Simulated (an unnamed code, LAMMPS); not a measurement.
**Liquid (Cs,Li)(Br,Cl) at 1000 K (118 atoms): cost and accuracy of settings**

Aim: see how far forces, energy, pressure and gap of liquid (Cs,Li)(Br,Cl) at 1000 K (118 atoms) move when the settings change, and what each change costs. A setting counts as converged where the r.m.s. difference of forces stays under 1 % of the r.m.s. force.

Program: the unnamed code. Level of theory: Kohn-Sham DFT, PBE, PAW (set soft_2), plane waves. Results are calculated unless marked as measured.

### Step 1. Set-up

The cell holds 118 atoms: 20 Cs, 39 Li, 41 Br and 18 Cl. Its edges and angles: a = 16.350 Å, b = 16.350 Å, c = 16.350 Å, α = 90.0°, β = 90.0°, γ = 90.0°. 118 atoms (20 Cs, 39 Li, 41 Br, 18 Cl) placed at random at 2.6 g/cm³, melted at 1800 K for 10 ps at fixed volume with the Lennard-Jones and Coulomb ion parameters for SPC/E (Joung and Cheatham, J. Phys. Chem. B 112, 9020 (2008)), full charges. Snapshot at the end of a hold of 20 ps at 1000 K and fixed volume.

What the set-up can't give: The starting topology of bonds comes from the classical model, and needn't be the one that DFT or experiment would give. The ion parameters were fitted for water, not for melts, so the starting structure of this cell may lie well off the real melt's. The Brillouin zone is sampled at Γ only, in a cell whose shortest periodic width is 16 Å. Spin–orbit coupling is left out, which matters for the levels of the heavy elements.

### Step 2. How the cell was made

A classical potential makes the cell.

This step: classical MD, Lennard-Jones and Coulomb ion parameters for SPC/E (Joung and Cheatham, J. Phys. Chem. B 112, 9020 (2008)), full charges (LAMMPS 22 Jul 2025 - Update 4).

Input file in.lmp:

```
# melt-quench of Cs20Li39Br41Cl18
units metal
atom_style charge
boundary p p p
region box block 0 16.3496 0 16.3496 0 16.3496
create_box 4 box
mass 1 132.9055   # Cs
mass 2 6.9400   # Li
mass 3 79.9040   # Br
mass 4 35.4500   # Cl
create_atoms 1 random 20 19901 NULL overlap 2.2 maxtry 2000
create_atoms 2 random 39 19908 NULL overlap 2.2 maxtry 2000
create_atoms 3 random 41 19915 NULL overlap 2.2 maxtry 2000
create_atoms 4 random 18 19922 NULL overlap 2.2 maxtry 2000
pair_style lj/cut/coul/long 9.0
pair_modify mix arithmetic tail yes
pair_coeff 1 1 0.003897 3.6010   # Cs
pair_coeff 2 2 0.014602 1.4094   # Li
pair_coeff 3 3 0.001169 4.9017   # Br
pair_coeff 4 4 0.000554 4.8305   # Cl
set type 1 charge 1
set type 2 charge 1
set type 3 charge -1
set type 4 charge -1
kspace_style pppm 1.0e-4
neigh_modify delay 0 every 1 check yes
thermo_style custom step time temp pe press density
thermo_modify norm yes
timestep 0.002
thermo 100
min_style cg
minimize 1e-4 1e-4 200 2000
reset_timestep 0
velocity all create 1800 19902 mom yes dist gaussian
# [... 14 lines left out ...]
compute msd all msd com yes
thermo 2500
fix md all nvt temp 1000 1000 0.2
run 10000 post no
print "== T1000: mean square displacement over the hold $(c_msd[4]:%.2f) A^2"
unfix md
uncompute msd
write_dump all custom T1000.dump id type xs ys zs modify sort id
```

Command:

```bash
lmp -in in.lmp -log none -nocite
```

Numbers of over 12 decimals in the logs are rounded to 6 here.

Log:

```text
LAMMPS (22 Jul 2025 - Update 4)
Created orthogonal box = (0 0 0) to (16.3496 16.3496 16.3496)
Created 20 atoms
Created 39 atoms
Created 41 atoms
Created 18 atoms
PPPM initialization ...
  G vector (1/distance) = 0.31552138
  grid = 12 12 12
  estimated relative force accuracy = 4.8745361e-05
   Step          Time           Temp          PotEng         Press         Density
         0   0              0              3.7002263      893329.43      2.59998
        96   0.192          0             -3.8917715     -3255.1077      2.59998
Minimization stats:
  Stopping criterion = energy tolerance
[... 18 lines left out ...]
   Step          Time           Temp          PotEng         Press         Density
[... 5 lines left out ...]
   Step          Time           Temp          PotEng         Press         Density
[... 2 lines left out ...]
     12500   25             901.98181     -3.8086827      991.0004       2.59998
     15000   30             1101.8718     -3.7858843      436.39966      2.59998
     17500   35             934.21783     -3.7794146     -184.59364      2.59998
     18500   37             1039.0206     -3.798996      -957.6777       2.59998
== T1000: mean square displacement over the hold 28.54 A^2
```

### Step 3. Plane-wave single point

This run is the reference for what follows, at a cutoff of 420 eV.

Input file input.yaml:

```yaml
crystal:
  lattice:
    - [16.3496, 0.0, 0.0]
    - [0.0, 16.3496, 0.0]
    - [0.0, 0.0, 16.3496]
  atoms:
    - { symbol: Cs, position: [0.60844, 0.63073, 0.84569] }
    - { symbol: Cs, position: [0.21994, 0.99421, 0.49274] }
    - { symbol: Cs, position: [0.538, 0.37737, 0.52673] }
    - { symbol: Cs, position: [0.68105, 0.17515, 0.06822] }
    - { symbol: Cs, position: [0.01364, 0.8002, 0.59787] }
    - { symbol: Cs, position: [0.76373, 0.83634, 0.32185] }
    - { symbol: Cs, position: [0.37569, 0.6071, 0.92205] }
    - { symbol: Cs, position: [0.40204, 0.65484, 0.60026] }
    - { symbol: Cs, position: [0.4294, 0.36802, 0.77521] }
    - { symbol: Cs, position: [0.26348, 0.07088, 0.82162] }
    - { symbol: Cs, position: [0.44603, 0.54197, 0.16849] }
    - { symbol: Cs, position: [0.84831, 0.21227, 0.43224] }
    - { symbol: Cs, position: [0.14673, 0.37271, 0.8569] }
    - { symbol: Cs, position: [0.82677, 0.33814, 0.82584] }
    - { symbol: Cs, position: [0.47189, 0.06483, 0.52571] }
    - { symbol: Cs, position: [0.73553, 0.64606, 0.54724] }
    - { symbol: Cs, position: [0.05279, 0.46899, 0.26262] }
    - { symbol: Cs, position: [0.66392, 0.87255, 0.92191] }
    - { symbol: Cs, position: [0.02289, 0.67344, 0.00416] }
    - { symbol: Cs, position: [0.05646, 0.0943, 0.9457] }
    - { symbol: Li, position: [0.95759, 0.38133, 0.06114] }
    - { symbol: Li, position: [0.33242, 0.00726, 0.06111] }
    - { symbol: Li, position: [0.22236, 0.09926, 0.24574] }
    - { symbol: Li, position: [0.46945, 0.13888, 0.2382] }
    - { symbol: Li, position: [0.4975, 0.74, 0.34776] }
    - { symbol: Li, position: [0.26094, 0.3159, 0.58229] }
    - { symbol: Li, position: [0.31843, 0.78397, 0.20586] }
    - { symbol: Li, position: [0.17919, 0.51109, 0.5618] }
    - { symbol: Li, position: [0.81152, 0.3758, 0.27732] }
    - { symbol: Li, position: [0.99518, 0.96848, 0.3757] }
    - { symbol: Li, position: [0.57973, 0.70543, 0.08488] }
    - { symbol: Li, position: [0.23612, 0.37973, 0.10932] }
    - { symbol: Li, position: [0.85993, 0.67195, 0.13608] }
    - { symbol: Li, position: [0.43313, 0.86285, 0.88926] }
    - { symbol: Li, position: [0.22202, 0.79357, 0.746] }
    - { symbol: Li, position: [0.60283, 0.33376, 0.21765] }
    - { symbol: Li, position: [0.04501, 0.74562, 0.33275] }
    - { symbol: Li, position: [0.69571, 0.07845, 0.3567] }
    - { symbol: Li, position: [0.38778, 0.24317, 0.02959] }
    - { symbol: Li, position: [0.33794, 0.35588, 0.3392] }
    - { symbol: Li, position: [0.9228, 0.13891, 0.18824] }
    - { symbol: Li, position: [0.69165, 0.56758, 0.29281] }
    - { symbol: Li, position: [0.10139, 0.61686, 0.75473] }
    - { symbol: Li, position: [0.90547, 0.55212, 0.49392] }
    - { symbol: Li, position: [0.21745, 0.79848, 0.97634] }
    - { symbol: Li, position: [0.8906, 0.58237, 0.7884] }
    - { symbol: Li, position: [0.96972, 0.42506, 0.63359] }
    - { symbol: Li, position: [0.99374, 0.87922, 0.84335] }
    - { symbol: Li, position: [0.81086, 0.06638, 0.89473] }
    - { symbol: Li, position: [0.84508, 0.00304, 0.63153] }
    - { symbol: Li, position: [0.45911, 0.8846, 0.6814] }
    - { symbol: Li, position: [0.53952, 0.91455, 0.18423] }
    - { symbol: Li, position: [0.66281, 0.84593, 0.5831] }
    - { symbol: Li, position: [0.27788, 0.53336, 0.3773] }
    - { symbol: Li, position: [0.11133, 0.90659, 0.19136] }
    - { symbol: Li, position: [0.73191, 0.5491, 0.03909] }
    - { symbol: Li, position: [0.56314, 0.10093, 0.80376] }
    - { symbol: Li, position: [0.01702, 0.12341, 0.63332] }
    - { symbol: Li, position: [0.83966, 0.96936, 0.12031] }
    - { symbol: Br, position: [0.51476, 0.96226, 0.81456] }
    - { symbol: Br, position: [0.38249, 0.76018, 0.77053] }
    - { symbol: Br, position: [0.89582, 0.04761, 0.76544] }
    - { symbol: Br, position: [0.54686, 0.02692, 0.3166] }
    - { symbol: Br, position: [0.40866, 0.23204, 0.61643] }
    - { symbol: Br, position: [0.06501, 0.05979, 0.20713] }
    - { symbol: Br, position: [0.26887, 0.69916, 0.08864] }
    - { symbol: Br, position: [0.70434, 0.2347, 0.28481] }
    - { symbol: Br, position: [0.77018, 0.53224, 0.88975] }
    - { symbol: Br, position: [0.90919, 0.87357, 0.9773] }
    - { symbol: Br, position: [0.66729, 0.13312, 0.4989] }
    - { symbol: Br, position: [0.79305, 0.91068, 0.52017] }
    - { symbol: Br, position: [0.9051, 0.70394, 0.43519] }
    - { symbol: Br, position: [0.27887, 0.4471, 0.2305] }
    - { symbol: Br, position: [0.31183, 0.15241, 0.35268] }
    - { symbol: Br, position: [0.6979, 0.92512, 0.12516] }
    - { symbol: Br, position: [0.31946, 0.37652, 0.97344] }
    - { symbol: Br, position: [0.4513, 0.19379, 0.87285] }
    - { symbol: Br, position: [0.49394, 0.01811, 0.08879] }
    [... 34 atom lines left out ...]
    - { symbol: Cl, position: [0.54884, 0.5578, 0.00636] }
    - { symbol: Cl, position: [0.50969, 0.77553, 0.9779] }
    - { symbol: Cl, position: [0.8259, 0.49091, 0.3792] }
    - { symbol: Cl, position: [0.01926, 0.49478, 0.76739] }
    - { symbol: Cl, position: [0.69212, 0.13553, 0.83336] }
    - { symbol: Cl, position: [0.12423, 0.88266, 0.05034] }
kpoints:
  mp_grid: { grid: [1, 1, 1] }
hamiltonian:
  xc: pbe
scf:
  occupations: { method: gaussian, width: 0.025 }
output:
  forces: true
  stress: true
  populations: true
  dos:
    method: { smearing: { sigma: 0.1 } }
    de: 0.1
    projected: { site_lists: { Br: [Br], Cl: [Cl], Cs: [Cs], Li: [Li] } }
  eigenvalues: true
  write_density: true
  write_potential: true
  volumetric_format: npy
```

Command:

```bash
dft run input.yaml --threads 8 --pin off --max-ram 15872MiB --backend cpu --events-out ev --progress --plain --runs-dir out
```

Log:

```text
Engine: dft, aarch64-unknown-linux-gnu
Pseudopotentials: kind: paw
Pseudopotential: Cs, paw, valence charge 9, recommended cutoff 420 eV (normal), Cs.paw
Pseudopotential: Li, paw, valence charge 3, recommended cutoff 420 eV (normal), Li.paw
Pseudopotential: Br, paw, valence charge 7, recommended cutoff 420 eV (normal), Br.paw
Pseudopotential: Cl, paw, valence charge 7, recommended cutoff 420 eV (normal), Cl.paw
[... 5 lines on functional and potentials left out ...]
Crystal: 118 atoms, lattice volume = 4370.402 Å³
Basis set: ecut = 420 eV, 85471 PW (Γ), exchange–correlation on 240×240×240 points (8 copies of the dense FFT grid, shifted against one another)
Bands: 473, of which v1, the nominal top of the filled ones, is band 355 counted from 1 (354 counted from 0)
Symmetry: 1 space group operations
Space group: P1 (ITA 1), of the structure as read, at distance tolerance 1.6e-4 Å
k-points: 1
[... 9 lines on functional and potentials left out ...]
Initial density: superposition of atomic densities (neutral atoms: chi_scale 0, normalization atom), corrected by the library's trained network
Initial wavefunctions: pseudopotential atomic-orbital guess
Functional: x = pbe(κ = 0.804, μ = 0.219515), c = pbe(β = 0.066725)
SCF iter   1: F=—  HF=-255125.556096 eV  |F-HF|=—  |Δ(HF+E_count)|=         —  Δρ=6.90e-4  dr2=8.37e-2  ethr=1.77e-3  ⟨swp⟩=9.0  Hψ=2285  notcnv=0  defer=51
preconditioner: auto → Resta (q_TF=auto, 2.015 Å⁻¹)  ε∞=2.6  [insulator: Δε(μ)=3.218 eV  Ē_g=10.708 eV  σ=0.025 eV  W_gap=1.00  n_scr=618 (ndim 8)  ℏωp=13.7 eV  f_vac=0.160  D(μ)=0.00/eV (n_scr^D=0)  ε∞_Penn≈2.6]
SCF iter   2: F=—  HF=-255125.505703 eV  |F-HF|=—  |Δ(HF+E_count)|=   5.04e-2  Δρ=3.43e-4  dr2=1.90e-2  ethr=1.18e-5  ⟨swp⟩=3.0  Hψ=1186  notcnv=0  defer=111
SCF iter   3: F=—  HF=-255125.503303 eV  |F-HF|=—  |Δ(HF+E_count)|=   2.40e-3  Δρ=1.26e-4  dr2=2.16e-3  ethr=2.68e-6  ⟨swp⟩=2.0  Hψ=606  notcnv=0  defer=111
SCF iter   4: F=—  HF=-255125.503301 eV  |F-HF|=—  |Δ(HF+E_count)|=   2.01e-6  Δρ=4.35e-5  dr2=1.92e-4  ethr=3.04e-7  ⟨swp⟩=2.0  Hψ=605  notcnv=0  defer=111
SCF iter   5: F=—  HF=-255125.503355 eV  |F-HF|=—  |Δ(HF+E_count)|=   5.32e-5  Δρ=1.33e-5  dr2=1.52e-5  ethr=2.71e-8  ⟨swp⟩=2.0  Hψ=658  notcnv=0  defer=111
SCF iter   6: F=—  HF=-255125.503390 eV  |F-HF|=—  |Δ(HF+E_count)|=   3.56e-5  Δρ=3.95e-6  dr2=1.22e-6  ethr=2.14e-9  ⟨swp⟩=2.0  Hψ=824  notcnv=0  defer=111
SCF iter   7: F=—  HF=-255125.503390 eV  |F-HF|=—  |Δ(HF+E_count)|=   2.61e-7  Δρ=1.14e-6  dr2=1.17e-7  ethr=1.72e-10  ⟨swp⟩=2.0  Hψ=649  notcnv=0  defer=111
SCF iter   8: F=-255125.503390 eV  HF=-255125.503390 eV  |F-HF|=4.45e-9  |Δ(HF+E_count)|=   1.35e-8  Δρ=3.12e-7  dr2=7.80e-9  ethr=1.41e-11  ⟨swp⟩=27.0  Hψ=4335  notcnv=0
SCF 1 converged in 8 iterations: F = -255125.503390 eV  dr2 = 7.80e-9
  greatest PAW one-centre occupation: 1.000 electrons in one spin orbital (limit 2), on the Li atom at site 56 (counted from 0), in its partial waves of l = 0
WARN: The input density's exchange-correlation potential varies sharply where the density is thin. Do not read a vacuum level from v_tot or v_xc, or from such a field of the output density. On a cell that repeats whose density bears no net charge and no dipole along the vacuum's axis use v_es (v_loc + v_h of the components); [...]
SCF converged after 8 iterations
Free energy (F): -255125.503390 eV
Harris-Foulkes:  -255125.503390 eV  (|F-HF|=4.45e-9)
Internal energy: -255125.503390 eV  (E = F + TS)
E sigma→0 (E₀):  -255125.503390 eV
Fermi energy:    2.318487 eV
--- Per-component energies (eV) ---
  E_band       = -6841.494369
  E_kinetic    = 12075.255506
  E_local      = -31940.779391  (includes V_loc(G=0)·N_el)
  E_nonlocal   = 2698.205825
  E_hartree    = 10600.274495
  E_xc         = -16706.126017
  E_vxc        = -9544.380832  (∫ρ·V_xc dr)
  E_paw        = -206132.452471  (= ΣΔE_a)
  E_vpaw       = -1330.344838  (= ΣTr[D̂ρ^β])
  E_aug_tail   = 0.002116  (compensation charges beyond the density's cutoff)
  E_ewald      = -25719.883454
  E_smearing   = -0.000000  (= −TS)
  E_closure    = 0.000000  (closes the sum)
  Σ components = -255125.503390   (vs F -255125.503390, Δ=0.00e0)
--- Forces (eV/Å), atoms counted from 1 ---
  atom   1  Cs    -0.39671420     0.09540657    -0.68850235
  atom   2  Cs     0.03538119     0.48634917    -0.01986724
  atom   3  Cs     0.30145046    -0.64058025    -0.13356853
  atom   4  Cs    -1.39071968     0.39746844     0.18253247
  atom   5  Cs     0.02608634     0.13538157    -0.37638945
  atom   6  Cs     0.14719921     0.35001408    -0.16790619
  atom   7  Cs    -0.52559823     0.08582111    -0.02294933
  atom   8  Cs    -0.51594983     0.35916536    -0.31311278
  atom   9  Cs     0.00753556     0.23765029     0.03853743
  atom  10  Cs     0.43696041    -0.00201120    -0.27376107
  atom  11  Cs     0.02398978    -0.05113618     0.41178292
  atom  12  Cs     0.37985826     0.26614218     0.59870973
  atom  13  Cs    -0.13579609    -0.10235963    -0.01056611
  atom  14  Cs    -0.05788579    -0.18473487    -0.50062461
[...]
atom 117  Cl     0.38941252    -0.10342287     0.40977797
  atom 118  Cl    -0.25943715    -0.18933831     0.14562877
  max |Σ_I F_I| component: 1.79e-5 eV/Å
--- Stress (GPa, compression-positive) ---
        0.058865      -0.013194       0.023668
       -0.013194      -0.358286      -0.300433
        0.023668      -0.300433      -0.123833
  P = ⅓ Tr σ = -0.1411 GPa (-1.411 kbar)
--- Band table (eV) ---
  k-point 0: bands = ["-45.4168", "-45.1550", "-45.1389", "-45.0955", [... 457 levels ...], "7.3119", "7.3299", "7.3449", "7.3572", "7.3657", "7.4141", "7.4158", "7.4265", "7.4523", "7.4607", "7.4844", "7.5168"]
--- Löwdin populations: 118 sites ---
  site symbol       q [e]
     0     Cs      8.1960
     1     Cs      8.1890
     2     Cs      8.1835
[...]
117     Cl      7.6967
  spilling = 0.005523 (of n_electrons = 710.000000)
```

It took 97 s on 8 threads of Arm Neoverse N1, shared host; peak memory 5.7 GiB.

The column dr2 measures how far the density is from self-consistency, as an energy; F and HF (Harris–Foulkes) agree once it is small.

The program notes that the exchange-correlation potential is rough where the density is thin.

The run gave:

```yaml
free_energy: -255125.5034 eV
free_energy_per_atom: -2162.0805 eV/atom
scf_cycles: 8
pressure: -0.1411 GPa
r_m_s_force_component: 0.307 eV/Å
longest_force: 1.458 eV/Å
fermi_energy: 2.318 eV
spacing_of_highest_filled_and_lowest_empty_level: 3.3 eV
spilling_of_the_projection: 0.005523
```

The r.m.s. force component of 0.31 eV/Å and the pressure of -0.14 GPa set the scale for the differences below.

### Step 4. Cutoff 200 eV

A lower cutoff means fewer plane waves; the question is what that does to the forces. It goes from 420 to 200 eV.

input.yaml, the sections that differ from step 3:

```yaml
output:
  forces: true
  stress: true
  populations: true
  dos:
    method: { smearing: { sigma: 0.08 } }
    de: 0.1
    projected: { site_lists: { Br: [Br], Cl: [Cl], Cs: [Cs], Li: [Li] } }
  eigenvalues: true
basis:
  ecutwfc: "200 eV"
# crystal, kpoints, hamiltonian, scf: as in step 3
```

Log:

```text
Warning: basis.ecutwfc = 200 eV is below the records' recommended 420 eV, and the density's cutoff is lower with it unless basis.ecutrho_ratio is high enough to keep the records' density cutoff: compare with a run at a higher cutoff
[...]
Crystal: 118 atoms, lattice volume = 4370.402 Å³
Basis set: ecut = 200 eV, 28113 PW (Γ), exchange–correlation on 160×160×160 points (8 copies of the dense FFT grid, shifted against one another)
Bands: 473, of which v1, the nominal top of the filled ones, is band 355 counted from 1 (354 counted from 0)
Symmetry: 1 space group operations
[...]
k-points: 1
[...]
SCF iter   1: F=—  HF=-255069.761214 eV  |F-HF|=—  |Δ(HF+E_count)|=         —  Δρ=6.73e-3  dr2=7.40e-1  ethr=1.77e-3  ⟨swp⟩=7.0  Hψ=2238  notcnv=0  defer=99
[...]
SCF iter   8: F=-255069.753448 eV  HF=-255069.753448 eV  |F-HF|=1.88e-8  |Δ(HF+E_count)|=   1.68e-7  Δρ=7.45e-7  dr2=4.30e-8  ethr=1.41e-11  ⟨swp⟩=19.0  Hψ=3116  notcnv=0
SCF 1 converged in 8 iterations: F = -255069.753448 eV  dr2 = 4.30e-8
[...]
SCF converged after 8 iterations
Free energy (F): -255069.753448 eV
[...]
Internal energy: -255069.753448 eV  (E = F + TS)
E sigma→0 (E₀):  -255069.753448 eV
Fermi energy:    2.347779 eV
[...]
--- Forces (eV/Å), atoms counted from 1 ---
  atom   1  Cs    -0.39787107     0.09383362    -0.69695165
  atom   2  Cs     0.03707370     0.49001277    -0.01928565
  atom   3  Cs     0.30477677    -0.64550802    -0.13139056
  atom   4  Cs    -1.39980420     0.40058998     0.18189253
  atom   5  Cs     0.02910009     0.13974109    -0.38347298
  atom   6  Cs     0.15033179     0.35301445    -0.16768366
  atom   7  Cs    -0.53068827     0.08216600    -0.02656450
  atom   8  Cs    -0.51810203     0.35891248    -0.31530295
  atom   9  Cs     0.00775393     0.24477452     0.03691726
  atom  10  Cs     0.44001300     0.00182070    -0.27686652
  atom  11  Cs     0.02542634    -0.04977552     0.41457906
  atom  12  Cs     0.38359472     0.26742448     0.60209517
  atom  13  Cs    -0.13353529    -0.10355508    -0.01301139
  atom  14  Cs    -0.06151987    -0.18540250    -0.49892253
[...]
atom 117  Cl     0.34837475    -0.09723636     0.39771288
  atom 118  Cl    -0.27010907    -0.17741468     0.13933205
  max |Σ_I F_I| component: 3.53e-4 eV/Å
--- Stress (GPa, compression-positive) ---
        0.089345      -0.015802       0.036140
       -0.015801      -0.333810      -0.292052
        0.036140      -0.292052      -0.097342
  P = ⅓ Tr σ = -0.1139 GPa (-1.139 kbar)
--- Band table (eV) ---
[...]
--- Löwdin populations: 118 sites ---
  site symbol       q [e]
     0     Cs      8.1980
     1     Cs      8.1900
     2     Cs      8.1849
[...]
117     Cl      7.6980
  spilling = 0.005534 (of n_electrons = 710.000000)
```

The job ended after 38 s (8 threads; peak memory 2.2 GiB; 4.7 min of CPU time).

The program notes that the cutoff lies under the one recommended for these potentials.

Forces differ from the reference by 10 meV/Å r.m.s., 3.4 % of their size, over a tolerance of 1 %; the energy by +472 meV/atom, the pressure by +0.027 GPa and the gap by +0.055 eV. The setting is coarser than the default on purpose.

[end of part 1 of 3]

[Logs are printed without paths, hosts, clocks, repeated set-up lines and the standing remarks that a program may print on its own settings, such as how far it seeks lower states.]

[Hosts, paths, dates, database ids (printed as entryN), source tags and the programs' standing remarks are cut or masked in the printed files.]
